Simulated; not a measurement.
## How DyAsRuO absorbs and reflects light

Aim: the dielectric function of DyAsRuO, and the optical constants that follow from it.

Method: DFT, PBE, plane-wave PAW, default files, scalar-relativistic, independent-particle optical response without local fields.

In doubt: a part-filled 4f shell, where there is one, can sit in one of many states, so energies may not be the lowest and differences between runs may mislead.

**1. The structure**

Symmetry: Pmmn, No. 59, orthorhombic system. Conventional cell: a = 4.008 Å, b = 4.020 Å, c = 8.005 Å, α = 90.00°, β = 90.00°, γ = 90.00°. Nearest to Dy lie 4 O at 2.23 to 2.30 Å. Nearest to Ru lie 4 As at 2.42 Å. Nearest to As lie 4 Ru at 2.42 Å. Nearest to O lie 4 Dy at 2.23 to 2.30 Å. Farther neighbours and most contacts between anions are not listed.

Structure file:

```cif
data_structure
_symmetry_space_group_name_H-M 'P 1'
_symmetry_Int_Tables_number 1
_cell_length_a 4.0079
_cell_length_b 4.0203
_cell_length_c 8.0048
_cell_angle_alpha 90.000
_cell_angle_beta 90.000
_cell_angle_gamma 90.000
_cell_volume 128.98
loop_
_atom_site_label
_atom_site_type_symbol
_atom_site_fract_x
_atom_site_fract_y
_atom_site_fract_z
_atom_site_occupancy
Dy1 Dy 0.00000 0.00000 0.86817 1
Dy2 Dy 0.50000 0.50000 0.13183 1
Ru3 Ru 0.00000 0.50000 0.49930 1
Ru4 Ru 0.50000 0.00000 0.50070 1
As5 As 0.00000 0.00000 0.33180 1
As6 As 0.50000 0.50000 0.66820 1
O7 O 0.00000 0.50000 0.00900 1
O8 O 0.50000 0.00000 0.99100 1
```

**2. Spectrum**

With the density converged, the vertical transitions are summed over the zone.

The input, input.yaml:

```yaml
crystal:
  lattice:
    - [4.00791, 0.0, 0.0]
    - [0.0, 4.02033, 0.0]
    - [0.0, 0.0, 8.00483]
  atoms:
    - { symbol: Dy, position: [0.0, 0.0, 0.86817], spin: 5.0 }
    - { symbol: Dy, position: [0.5, 0.5, 0.13183], spin: 5.0 }
    - { symbol: Ru, position: [0.0, 0.5, 0.4993], spin: 1.0 }
    - { symbol: Ru, position: [0.5, 0.0, 0.5007], spin: 1.0 }
    - { symbol: As, position: [0.0, 0.0, 0.3318] }
    - { symbol: As, position: [0.5, 0.5, 0.6682] }
    - { symbol: O, position: [0.0, 0.5, 0.009] }
    - { symbol: O, position: [0.5, 0.0, 0.991] }
magnetization:
  spin_polarized: true
kpoints:
  mp_grid: { grid: [6, 6, 3] }
scf:
  occupations: { method: fermi_dirac, width: 0.05 }
hamiltonian:
  xc: pbe
  pseudopotentials: { kind: paw }
output:
  optics:
    e_range: [0, 14]
    de: 0.05
    sigma: 0.1
    nscf_kmesh: { grid: [6, 6, 4] }
    bands: { spectra_wanted_up_to: 14 }
```

Started as:

```bash
$ dft run input.yaml --threads 4 --pin off --max-ram 8192MiB --backend cpu --events-out ev --progress --plain --runs-dir out
```

Numbers of over 12 decimals in the logs are rounded to 6 here.

The log of the run:

```text
Engine: dft, x86_64-unknown-linux-gnu
Pseudopotentials: kind: paw
Pseudopotential: Dy, paw, valence charge 20, recommended cutoff 420 eV (normal), Dy.paw
Pseudopotential: Ru, paw, valence charge 16, recommended cutoff 420 eV (normal), Ru.paw
Pseudopotential: As, paw, valence charge 15, recommended cutoff 420 eV (normal), As.paw
Pseudopotential: O, paw, valence charge 6, recommended cutoff 420 eV (normal), O.paw
Functional definition: PBE
  parameter kappa = 0.804
  parameter beta = 0.066725
  exchange = pbe_x(kappa = kappa, mu = beta*pi^2/3)
  correlation = pbe_c(beta = beta)
Crystal: 8 atoms, lattice volume = 128.983 Å³
Basis set: ecut = 420 eV, 2483 PW (Γ)
Bands: 76, of which v1, the nominal top of the filled ones, is band 57 counted from 1 (56 counted from 0)
Symmetry: 8 space group operations
Space group: Pmmn (ITA 59), of the structure as read, at distance tolerance 5.1e-5 Å
Magnetic group: BNS 59.405 (UNI 503), of the structure as read, at distance tolerance 5.1e-5 Å
k-points: 32 of 108
Non-local potential: Dy, projectors of the file, l = 0: 3, l = 1: 2, l = 2: 2, l = 3: 3
Non-local potential: Ru, projectors of the file, l = 0: 3, l = 1: 2, l = 2: 2, l = 3: 1
Non-local potential: As, projectors of the file, l = 0: 2, l = 1: 2, l = 2: 3, l = 3: 1
Non-local potential: O, projectors of the file, l = 0: 2, l = 1: 2, l = 2: 1
PAW form: soft (Blöchl's): semilocal exchange-correlation on the pseudo side does not see the compensation charge
PAW one-centre angular grid: Dy, 590 points (default); XC on 64 Gauss nodes
PAW one-centre angular grid: Ru, 590 points (default); XC on 64 Gauss nodes
PAW one-centre angular grid: As, 590 points (default); XC on 64 Gauss nodes
PAW one-centre angular grid: O, 110 points (default); XC on 64 Gauss nodes
Initial density: superposition of atomic densities (chi_scale 0.1, normalization cell, long waves kept (reshape's long-wave potential 0.04 eV rms))
Starting moments: Σ|m| = 12 μB on 4 of 8 sites
Initial wavefunctions: pseudopotential atomic-orbital guess
Functional: x = pbe(κ = 0.804, μ = 0.219515), c = pbe(β = 0.066725)
SCF iter   1: F=—  HF=-43835.754291 eV  |F-HF|=—  |Δ(HF+E_count)|=         —  Δρ=4.89e-2 (↑4.89e-2 ↓4.27e-2)  dr2=1.04e1  dr2_m=6.16e-1  M=9.525 μB ∫|m|=9.608 μB  β_m=0.30  ethr=3.10e-3  ⟨swp⟩=5.9  Hψ=16383  notcnv=0  defer=17
Mixer restart at iter 1: flushing history
preconditioner: auto → Kerker (q_TF=auto, 2.673 Å⁻¹)  [metal: Δε(μ)=0.009 eV  Ē_g=16.361 eV  σ=0.050 eV  W_gap=0.04  n_scr=38 (ndim 8)  ℏωp=31.7 eV  f_vac=0.000  D(μ)=16.53/eV (n_scr^D=240)]
spin=Collinear: Kerker preconditioning applied to the charge; magnetization (m = ρ↑ − ρ↓) channel mixes plain (no charge-response kernel on spin).
SCF iter   2: F=—  HF=-43825.836670 eV  |F-HF|=—  |Δ(HF+E_count)|=    9.92e0  Δρ=3.65e-2 (↑3.65e-2 ↓2.18e-2)  dr2=4.26e0  dr2_m=3.09e-1  M=9.538 μB ∫|m|=9.603 μB  β_m=0.44  ethr=3.10e-3  ⟨swp⟩=2.8  Hψ=7844  notcnv=0  defer=562
SCF iter   3: F=—  HF=-43823.638426 eV  |F-HF|=—  |Δ(HF+E_count)|=    2.20e0  Δρ=2.42e-2 (↑2.42e-2 ↓1.41e-2)  dr2=3.37e0  dr2_m=8.68e-2  M=9.588 μB ∫|m|=9.630 μB  β_m=0.72  ethr=3.10e-3  ⟨swp⟩=2.3  Hψ=6412  notcnv=0  defer=569
SCF iter   4: F=—  HF=-43824.824204 eV  |F-HF|=—  |Δ(HF+E_count)|=    1.19e0  Δρ=2.46e-2 (↑2.46e-2 ↓1.89e-2)  dr2=7.58e0  dr2_m=3.92e-2  M=9.312 μB ∫|m|=9.448 μB  β_m=0.61  ethr=2.96e-3  ⟨swp⟩=3.0  Hψ=7868  notcnv=0  defer=546  recentre
SCF iter   5: F=—  HF=-43823.657605 eV  |F-HF|=—  |Δ(HF+E_count)|=    1.17e0  Δρ=1.82e-2 (↑1.82e-2 ↓1.63e-2)  dr2=4.81e0  dr2_m=1.81e-2  M=9.326 μB ∫|m|=9.455 μB  β_m=0.69  ethr=2.96e-3  ⟨swp⟩=2.8  Hψ=6337  notcnv=0  defer=366
SCF iter   6: F=—  HF=-43818.914392 eV  |F-HF|=—  |Δ(HF+E_count)|=    4.74e0  Δρ=1.54e-2 (↑1.11e-2 ↓1.54e-2)  dr2=2.39e0  dr2_m=2.80e-2  M=9.293 μB ∫|m|=9.667 μB  β_m=0.63  ethr=2.96e-3  ⟨swp⟩=4.1  Hψ=10552  notcnv=0  defer=386
[...]
iteration 13: the lowest order of the open f orbitals that was found in this iteration's bands is taken; the next order that was found lies 42 meV over it there
[...]
SCF 1 converged in 34 iterations: F = -43824.408265 eV  dr2 = 7.01e-13
[...]
Symmetry: 4 space group operations
k-points: 40 of 108
[...]
Starting moments: Σ|m| = 12 μB on 4 of 8 sites; this step starts from the density that it was given
[...]
eigensolver tolerance schedule: the retry pair's looser diagonalisation over-reported the residual by 31190.35 of it (diagonalisation noise at 11.44 of the residual, at the tolerance the schedule requests for it); recorded, not acted on — ethr = c·dr2/N_el stays at c = 1.0e-1
[...]
spin=Collinear: Kerker preconditioning applied to the charge; magnetization (m = ρ↑ − ρ↓) channel mixes plain (no charge-response kernel on spin).
[...]
an SCF along what the orbitals of the run's state read of its open shells (or to have them read: on a GPU, or by another smearing), with 4 of the crystal's symmetry operations given up (40 k-points in place of 32), reached no lower state that the run goes on to. This is no proof of a minimum
[...]
eigensolver tolerance schedule: the retry pair's looser diagonalisation over-reported the residual by 33091.93 of it (diagonalisation noise at an unbounded share of the residual, at the tolerance the schedule requests for it); recorded, not acted on — ethr = c·dr2/N_el stays at c = 1.0e-1
spin=Collinear: Kerker preconditioning applied to the charge; magnetization (m = ρ↑ − ρ↓) channel mixes plain (no charge-response kernel on spin).
[...]
an SCF along what the orbitals of the run's state read of its open shells (or to have them read: on a GPU, or by another smearing), with 4 of the crystal's symmetry operations given up (40 k-points in place of 32), reached no lower state that the run goes on to. This is no proof of a minimum
NSCF: frozen V_eff on 48 k-points
output.optics: what the bands over the 115 summed would add to eps1, eps2 and the energy-loss function is held between a lower and an upper bound (8 Lanczos steps). eps1, eps2 and their loss function (loss_summed_bands) are given on every row as the summed bands alone make them. Along an axis, on a row where the two bounds hold the loss function to about 1 % of the greater of itself and 0.5 % of |1/eps|, its cell (loss_completed) is given, with the completed eps1 and eps2 that it is formed of (a cell that is left empty reads nan in the table and null in the record). The two bounds hold it so along every axis on all 280 rows up to 14.000 eV. [rest of the remark cut]
SCF converged after 34 iterations
Magnetization: 9.7713 μB (61.8857 up, 52.1143 down)
Absolute magnetization: 9.8173 μB (∫|ρ↑−ρ↓|, with the PAW one-centre terms)
Spin contamination: 0.1038 ħ² per cell (⟨S²⟩ above its minimum at these occupations)
Per-site moments (μB) at R_I (Å): [(4.727454, 0.920770), (4.727454, 0.920770), (0.025771, 0.996726), (0.025771, 0.996726), (0.00289797, 0.996726), (0.00289797, 0.996726), (0.040237, 0.920770), (0.040237, 0.920770)]
Free energy (F): -43824.408265 eV
Harris-Foulkes:  -43824.408265 eV  (|F-HF|=1.46e-11)
Internal energy: -43824.350776 eV  (E = F + TS)
E sigma→0 (E₀):  -43824.379521 eV
Entropy (-TS):   -0.057489 eV (-7.186 meV/atom)
Fermi energy:    15.360616 eV
--- Per-component energies (eV) ---
  E_band       = -478.447371
  E_kinetic    = 2340.842004
  E_local      = -13154.279528  (includes V_loc(G=0)·N_el)
  E_nonlocal   = 974.428753
  E_hartree    = 5662.123391
  E_xc         = -1063.221171
  E_vxc        = -1259.267920  (∫ρ·V_xc dr)
  E_paw        = -24718.502557  (= ΣΔE_a)
  E_vpaw       = -704.422009  (= ΣTr[D̂ρ^β])
  E_aug_tail   = 0.004550  (compensation charges beyond the density's cutoff)
  E_ewald      = -13865.746219
  E_smearing   = -0.057489  (= −TS)
  E_closure    = 0.000000  (closes the sum)
  Σ components = -43824.408265   (vs F -43824.408265, Δ=0.00e0)
--- Band table (eV; the first three rows and the last of 64) ---
  k-point 0 ↑: bands = [... 53 lower, 12.7634, 12.7751, 13.2240, 13.2705, 14.2602, 15.0824, 15.6522, 15.7036, ... 15 higher]
  k-point 1 ↑: bands = [... 53 lower, 12.7407, 12.7553, 13.2543, 13.3142, 14.4080, 15.1637, 15.6512, 15.7520, ... 15 higher]
  k-point 2 ↑: bands = [... 53 lower, 12.6253, 12.6296, 13.0838, 13.2024, 14.2254, 15.0035, 15.0847, 15.2881, ... 15 higher]
  k-point 31 ↓: bands = [... 53 lower, 15.1089, 15.6666, 15.6666, 15.7606, 15.7606, 16.0871, 16.0871, 16.3257, ... 15 higher]
```

Run time: 44 min. Hardware: 4 threads of Intel Xeon at 2.50GHz (Skylake/Cascade Lake), shared host; peak memory 5.7 GiB; 89 min of CPU time.

In the SCF lines HF is the Harris–Foulkes energy and dr2 the Hartree energy of the density residual, in eV; the loop may stop once dr2 is under the threshold and the program's other checks hold. Hψ counts applications of the Hamiltonian.

Numbers from this step:

| Quantity | Value |
| --- | --- |
| magnetization | 9.771 μB |
| absolute magnetization | 9.817 μB |
| site moments | 4.727, 4.727, 0.02577, 0.02577, 0.002898, 0.002898, 0.04024, 0.04024 μB |
| main peak of the optical conductivity above 1 eV, first axis | 7.912 eV |
| Drude plasma energy, first axis | 3.106 eV |
| bands summed | 115 |
| spectra valid up to | 23.27 eV |
| program's estimate of the k-sum error in Im epsilon | 0.09 % |
| electrons in the f-sum | 57.95 |

The Im ε has structure finer than the step of the table below, so its rows give means over 0.5 eV, whole bins alone (the curve runs from 0.3 to 14 eV). Peaks (eV: height): E ∥ x 2.30: 19.6, 4.45: 8.7, 7.90: 8.09; E ∥ y 2.15: 17.8, 4.45: 8.43, 7.90: 7.73; E ∥ z 1.10: 6.62, 2.15: 11.8, 5.60: 16.5.

Table of Im ε by photon energy; means over each step:

```csv
photon energy (eV),E ∥ x,E ∥ y,E ∥ z
1.0,12.4,11.9,5.32
1.5,9.47,9.29,4.11
2.0,16.9,15.7,10.7
2.5,17.3,15.6,8.71
3.0,12.6,13.7,4.61
3.5,9.91,11.1,3.40
4.0,5.37,5.40,3.03
4.5,7.38,7.13,5.08
5.0,5.06,4.84,10.4
5.5,4.19,3.99,15.6
6.0,4.09,4.35,11.2
6.5,5.53,5.71,8.15
7.0,6.27,5.89,6.97
7.5,7.39,6.92,6.27
8.0,7.77,7.40,4.42
8.5,6.31,6.12,4.04
9.0,5.80,5.73,4.70
9.5,5.01,4.94,4.11
10.0,4.81,4.88,4.07
10.5,4.29,4.27,3.41
11.0,3.08,2.95,2.97
11.5,2.38,2.19,2.51
12.0,2.17,1.96,2.35
12.5,1.87,1.72,2.26
13.0,2.06,1.91,2.09
13.5,1.82,1.67,1.62
```

Re ε against photon energy:

```csv
photon energy (eV),E ∥ x,E ∥ y,E ∥ z
0.5,-34.0,-33.6,4.11
1.0,3.44,3.17,11.6
1.5,9.62,9.10,12.8
2.0,12.7,11.7,11.0
2.5,1.74,3.73,4.28
3.0,-0.00204,2.22,4.29
3.5,-0.748,-1.52,6.52
4.0,0.274,-0.421,7.90
4.5,0.496,0.251,11.0
5.0,0.471,0.389,11.8
5.5,1.97,2.03,6.14
6.0,3.18,3.39,-1.62
6.5,3.77,3.39,-0.764
7.0,3.29,2.65,-0.890
7.5,2.93,2.59,-0.724
8.0,0.492,0.655,-1.20
8.5,-0.752,-0.570,0.158
9.0,-0.827,-0.363,-0.255
9.5,-0.922,-0.826,-0.443
10.0,-1.01,-1.06,-0.539
10.5,-1.95,-2.21,-1.00
11.0,-2.06,-2.05,-0.737
11.5,-1.35,-1.44,-0.857
12.0,-1.07,-1.04,-0.355
12.5,-0.826,-0.734,-0.509
13.0,-0.393,-0.269,-0.581
13.5,-0.643,-0.468,-0.589
14.0,-0.489,-0.237,-0.286
```

The reflectivity at normal incidence has structure finer than the step of the table below, so its rows give means over 0.5 eV, whole bins alone (the curve runs from 0.3 to 14 eV). Peaks (eV: height): E ∥ x 2.45: 50.1, 4.50: 37.7, 8.35: 38.5, 10.95: 44.5, 13.15: 31.1; E ∥ y 3.75: 48.8, 4.50: 37.8, 10.90: 45.3, 13.20: 29.8; E ∥ z 1.00: 33.5, 1.95: 39.7, 5.80: 50.0, 7.80: 42.1, 10.30: 34.1, 13.25: 30.1.

The reflectivity at normal incidence by photon energy; means over each step:

```csv
photon energy (eV),E ∥ x (%),E ∥ y (%),E ∥ z (%)
1.0,44.2,43.9,31.6
1.5,36.3,35.8,32.5
2.0,46.0,44.7,39.1
2.5,49.0,45.9,33.5
3.0,45.5,45.0,22.9
3.5,44.6,47.5,22.2
4.0,31.8,34.4,24.8
4.5,34.5,34.5,31.5
5.0,28.8,28.3,38.5
5.5,21.8,20.9,45.5
6.0,20.4,21.3,46.3
6.5,25.5,26.2,40.8
7.0,27.9,27.1,38.9
7.5,31.8,30.6,38.2
8.0,36.5,35.3,36.6
8.5,36.6,35.6,27.5
9.0,36.7,35.3,30.8
9.5,35.9,35.3,30.6
10.0,36.4,36.4,31.9
10.5,41.4,42.5,33.5
11.0,43.9,44.7,31.3
11.5,39.1,40.8,31.3
12.0,35.0,35.1,26.3
12.5,32.1,30.5,27.2
13.0,27.0,25.4,28.1
13.5,29.4,26.8,28.5
```

Refractive index n and extinction k against photon energy:

```csv
photon energy (eV),"n, E ∥ x","k, E ∥ x","n, E ∥ y","k, E ∥ y"
0.5,2.06,6.18,1.95,6.12
1.0,2.88,2.21,2.80,2.16
1.5,3.36,1.30,3.29,1.31
2.0,4.15,2.14,4.00,2.08
2.5,3.12,2.83,3.16,2.50
3.0,2.50,2.50,2.84,2.42
3.5,2.17,2.33,2.23,2.55
4.0,1.56,1.47,1.44,1.58
4.5,2.09,1.97,2.03,1.97
5.0,1.66,1.51,1.62,1.50
5.5,1.82,1.16,1.80,1.10
6.0,2.04,0.982,2.10,1.01
6.5,2.32,1.27,2.27,1.33
7.0,2.31,1.42,2.15,1.41
7.5,2.36,1.63,2.27,1.59
8.0,2.05,1.92,2.02,1.86
8.5,1.63,1.85,1.66,1.82
9.0,1.60,1.84,1.66,1.76
9.5,1.44,1.73,1.43,1.69
10.0,1.39,1.72,1.41,1.75
10.5,1.18,1.83,1.15,1.88
11.0,0.901,1.70,0.870,1.67
11.5,0.838,1.43,0.768,1.43
12.0,0.826,1.32,0.781,1.28
12.5,0.782,1.20,0.766,1.15
13.0,0.995,1.18,0.986,1.11
13.5,0.800,1.13,0.797,1.05
14.0,0.753,1.03,0.811,0.946
```

The loss function −Im 1/ε at q → 0 has structure finer than the step of the table below, so its rows give means over 0.5 eV, whole bins alone (the curve runs from 0.3 to 14 eV). Peaks (eV: height): E ∥ x 4.00: 0.218, 5.20: 0.215, 12.80: 0.549; E ∥ y 4.05: 0.223, 5.25: 0.228, 12.80: 0.605; E ∥ z 2.85: 0.127.

Table of loss function −Im 1/ε at q → 0 by energy loss; means over each step:

```csv
energy loss (eV),E ∥ x,E ∥ y,E ∥ z
1.0,0.0751,0.0778,0.0375
1.5,0.0552,0.0576,0.0240
2.0,0.0385,0.0416,0.0447
2.5,0.0573,0.0600,0.0923
3.0,0.0797,0.0715,0.112
3.5,0.0999,0.0878,0.0668
4.0,0.172,0.173,0.0421
4.5,0.129,0.135,0.0345
5.0,0.196,0.205,0.0421
5.5,0.199,0.202,0.0551
6.0,0.156,0.150,0.0909
6.5,0.125,0.132,0.122
7.0,0.124,0.138,0.142
7.5,0.119,0.126,0.155
8.0,0.127,0.133,0.212
8.5,0.158,0.163,0.247
9.0,0.169,0.173,0.211
9.5,0.193,0.196,0.241
10.0,0.197,0.195,0.240
10.5,0.195,0.190,0.272
11.0,0.229,0.230,0.314
11.5,0.312,0.317,0.362
12.0,0.371,0.402,0.412
12.5,0.450,0.501,0.420
13.0,0.460,0.502,0.444
13.5,0.487,0.551,0.551
```

From ε follow the optical constants at some laser and lamp lines:

```csv
wavelength (nm),n x,k x,R (%) x,1/α x,n y,k y,R (%) y,1/α y
1550,2.20,2.852,52.1,43 nm,2.11,2.865,52.8,43 nm
1064,2.87,2.123,41.1,40 nm,2.84,2.066,40.3,41 nm
800,3.49,1.290,36.1,49 nm,3.41,1.290,35.4,49 nm
633,4.18,2.018,45.9,25 nm,4.03,1.970,44.8,26 nm
450,2.74,2.550,46.5,14 nm,2.95,2.361,44.3,15 nm
405,2.45,2.426,44.9,13 nm,2.79,2.457,45.3,13 nm
308,1.62,1.403,26.7,17 nm,1.50,1.506,29.6,16 nm
```

In reflection the computed colour is light grey: x = 0.319, y = 0.343, luminous reflectivity 44 %.

**3. Outcome**

| Item | Value |
| --- | --- |
| main peak of the optical conductivity above 1 eV, first axis | 7.91 eV |
| Drude plasma energy, first axis | 3.11 eV |

**Reading.** At this level (PBE, independent particles) DyAsRuO is a metal with a Drude plasma energy of 3.1 eV along x, 3.1 eV along y and 0.5 eV along z; it reflects 49 % at 550 nm for E ∥ x. Along x the bare Drude plasma energy is 3.1 eV; Re ε first rises through zero at 0.88 eV, far lower, because interband transitions screen the carriers. Im ε is 12 there, so the loss peak at that energy is weak. In reflection the computed colour is light grey: x = 0.319, y = 0.343, luminous reflectivity 44 %. In the base run ε includes the program's bounded estimate of what the bands above those summed add. The carriers' part of the response depends strongly on the k-mesh. Open f shells are treated without a Hubbard term, which puts f bands too near the Fermi level. Spin-orbit coupling is left out although heavy atoms are present. The magnetic state comes from one start and need not be the lowest. The Fermi-Dirac width of 0.05 eV acts as an electron temperature of 580 K in the carriers' term.

[Logs are printed without paths, hosts, clocks, repeated set-up lines and the standing remarks that a program may print on its own settings, such as how far it seeks lower states.]

[Hosts, paths, dates, database ids (printed as entryN), source tags and the programs' standing remarks are cut or masked in the printed files.]
